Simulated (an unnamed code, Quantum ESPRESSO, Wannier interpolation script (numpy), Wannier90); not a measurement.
## Tl: intrinsic spin Hall effect

Aim: the intrinsic spin Hall conductivity of Tl and its change with filling.

Main program and level: unnamed code; PBE, plane waves, spinors with spin–orbit coupling; Wannier interpolation.

Most raw output is cut from this account.

**1. Starting point**

The structure is hexagonal, space group P6_3/mmc (No. 194). Conventional cell: a = 3.456 Å, b = 3.456 Å, c = 5.525 Å, α = 90.00°, β = 90.00°, γ = 120.00°. Nearest to Tl lie 12 Tl at 3.41 to 3.46 Å.

The cell is taken from the Crystallography Open Database. 

**2. SCF on spinors**

Without spin–orbit coupling the spin Hall conductivity of a non-magnetic crystal vanishes, so the run uses two-component states. It also sets the energy scale for the windows of the Wannier step. A path through the zone is solved too, as a test for the model.

input.yaml

```yaml
crystal:
  lattice:
    - [3.456, 0.0, 0.0]
    - [-1.728, 2.9929837955, 0.0]
    - [0.0, 0.0, 5.525]
  atoms:
    - { symbol: Tl, position: [0.3333333333, 0.6666666667, 0.25] }
    - { symbol: Tl, position: [0.6666666667, 0.3333333333, 0.75] }
kpoints:
  mp_grid: { grid: [7, 7, 4] }
  band_path:
    path:
      - [0.0, 0.0, 0.0]
      - [0.5, 0.0, 0.0]
      - [0.3333333333, 0.3333333333, 0.0]
      - [0.0, 0.0, 0.0]
      - [0.0, 0.0, 0.5]
      - [0.5, 0.0, 0.5]
    npoints: 15
scf:
  occupations: { method: fermi_dirac, width: 0.05 }
  n_extra_bands: 12
  max_iter: 120
hamiltonian:
  xc: pbe
magnetization:
  noncollinear: true
  spin_orbit: true
output:
  write_bands: true
  eigenvalues: true
checkpoint:
  write: ck
```

Command:

```
> dft run input.yaml --threads 2 --pin off --max-ram 6144MiB --backend cpu --events-out ev --progress --plain --runs-dir out
```

The job ended after 10 s (2 threads of Arm Neoverse V2, shared host; peak memory 0.41 GiB).

This step gave:

- Fermi energy: 10.30 eV

The run, held to time reversal, converged; its Fermi energy lies at 10.30 eV on this program's zero.

**3. Wannier functions**

The dense sums are done on a tight-binding model made from this coarse mesh. The frozen window covers the Fermi energy, where the model has to be best; the outer window reaches high to give the trial orbitals states to project on.

Trial orbitals: Tl 6s, Tl 6p and Tl 5d (36 spinor functions). The windows are counted from the Fermi energy of the run before: outer to 16.3 eV above it, frozen to 3.0 eV.

input.yaml, the sections that differ from step 2:

```yaml
kpoints:
  mp_grid: { grid: [7, 7, 4] }
checkpoint:
  read: ck
output:
  wannier:
    kmesh: [5, 5, 3]
    projections:
      - { species: Tl, l: s, shell: 6 }
      - { species: Tl, l: p, shell: 6 }
      - { species: Tl, l: d, shell: 5 }
    seedname: w
    disentanglement:
      window: [-3.35, 26.56]
      frozen_window: [-3.35, 13.3]
      conv_tol: 1.0e-07
      mix: 0.5
    minimise: true
    conv_tol: 1.0e-05
    max_iter: 1500
    write_tb: true
# crystal, scf, hamiltonian, magnetization: as in step 2
```

Run time: 18 s. Hardware: 2 threads; peak memory 0.53 GiB; 35 s of CPU time.

This step gave:

- gauge-invariant spread: 35.55 Å²
- total spread: 44.44 Å²
- line searches of the spread: 71
- subspace iterations: 41
- mean miss of frozen states between mesh points: 0.008625 eV

**4. Berry-phase sums**

The spin Berry curvature peaks sharply where spin–orbit coupling splits states near the Fermi energy, so the sum is repeated on finer meshes, and a temperature smooths the occupation step.

A script picks the subspace from the projections, lowers the spread by a short descent, and takes spin and orbital operators from the orthonormalised projections. Pairs of states closer than 0.02 eV are damped in the spin and orbital sums (the key broadening serves the optics alone). Meshes are rounded to multiples of the Wannier mesh, and the results are averaged over the point group, which imposes its zeros and equalities. The tops of the windows are set anew from the energies on the Wannier mesh. 

berry.in

```
seed = w
model = projections
fermi_energy = 10.29933
temperature = 100
threads = 2
electrons = 26
meshes = 25 25 15  55 55 33  80 80 48
reduce_mesh = true
outer_window = -3.35 25.91
frozen_window = -3.35 13.30
subspace_iterations = 15
spread_steps = 150
start = atomic
broadening = 0.1
bands_file = bands.tsv
path = 0 0 0  0.5 0 0  0.33333333 0.33333333 0  0 0 0  0 0 0.5  0.5 0 0.5
check_window = 1.5
```

Command:

```
> python berry.py berry.in
```

Run time: 68 s. Hardware: 2 threads; peak memory 0.41 GiB.

The model misses the run's bands near the Fermi energy by more than 50 meV r.m.s. or 400 meV, so its sums are not taken as properties.

Numbers from this step:

```
least singular value of the projections            : 0.3141
miss along the path near the Fermi energy, r.m.s.  : 0.09884 eV
miss along the path near the Fermi energy, largest : 0.2235 eV
```

**5. A changed input**

The frozen window is ended under the Fermi energy on purpose, to show what it protects.

berry.in: that of step 4 with these lines changed.

```diff
@@ -6,6 +6,5 @@
 electrons = 26
-meshes = 25 25 15  55 55 33  80 80 48
+meshes = 25 25 15  55 55 33
 reduce_mesh = true
 outer_window = -3.35 25.91
-frozen_window = -3.35 13.30
 subspace_iterations = 15
@@ -14,2 +13,3 @@
 broadening = 0.1
+frozen_window = -3.35 8.80
 bands_file = bands.tsv
```

Command:

```
> python berry.py berry.in
```

Elapsed: 38 s, on 2 threads; peak memory 0.41 GiB.

Read from the output:

* gauge-invariant spread: 34.34 Å²
* miss along the path near the Fermi energy, r.m.s.: 0.1299 eV
* miss along the path near the Fermi energy, largest: 0.3401 eV
* total spread: 43.36 Å²

The miss along the path goes from 99 to 130 meV r.m.s. This model isn't held to the run's states at the Fermi energy, so its sums don't count.

**6. A changed input**

One choice of the model is changed to see whether the results hang on it: a long subspace iteration.

berry.in: that of step 5 with these lines changed.

```diff
@@ -9,3 +9,3 @@
 outer_window = -3.35 25.91
-subspace_iterations = 15
+frozen_window = -3.35 13.30
 spread_steps = 150
@@ -13,3 +13,3 @@
 broadening = 0.1
-frozen_window = -3.35 8.80
+subspace_iterations = 120
 bands_file = bands.tsv
```

Command:

```
> python berry.py berry.in
```

Run time: 39 s. Hardware: 2 threads; peak memory 0.41 GiB; 60 s of CPU time.

Read from the output:

```
gauge-invariant spread                             : 35.94 Å²
miss along the path near the Fermi energy, r.m.s.  : 0.09910 eV
miss along the path near the Fermi energy, largest : 0.2242 eV
total spread                                       : 45.27 Å²
```

The miss along the path goes from 99 to 99 meV r.m.s. That is beyond the limits, so its sums don't count.

**7. Results**

* Hall conductivities: none obtained

What this shows: No Hall value is taken from this chain: the model missed its limits, as told above.

[Logs and program files are shortened in this print: banners, set-up blocks, solver, clock and traceback lines can be left out without a mark of their own.]

[Logs are printed without paths, hosts, clocks, repeated set-up lines and the standing remarks that a program may print on its own settings, such as how far it seeks lower states.]

[Hosts, paths, dates, database ids (printed as entryN), source tags and the programs' standing remarks are cut or masked in the printed files.]

[Where a cell is said to come from a database of computed structures, the database is the Materials Project.]

[Lattice constants of own cells that a recipe calls measured were typed without a cited source.]

[This study's Quantum ESPRESSO runs used version 7.5.]
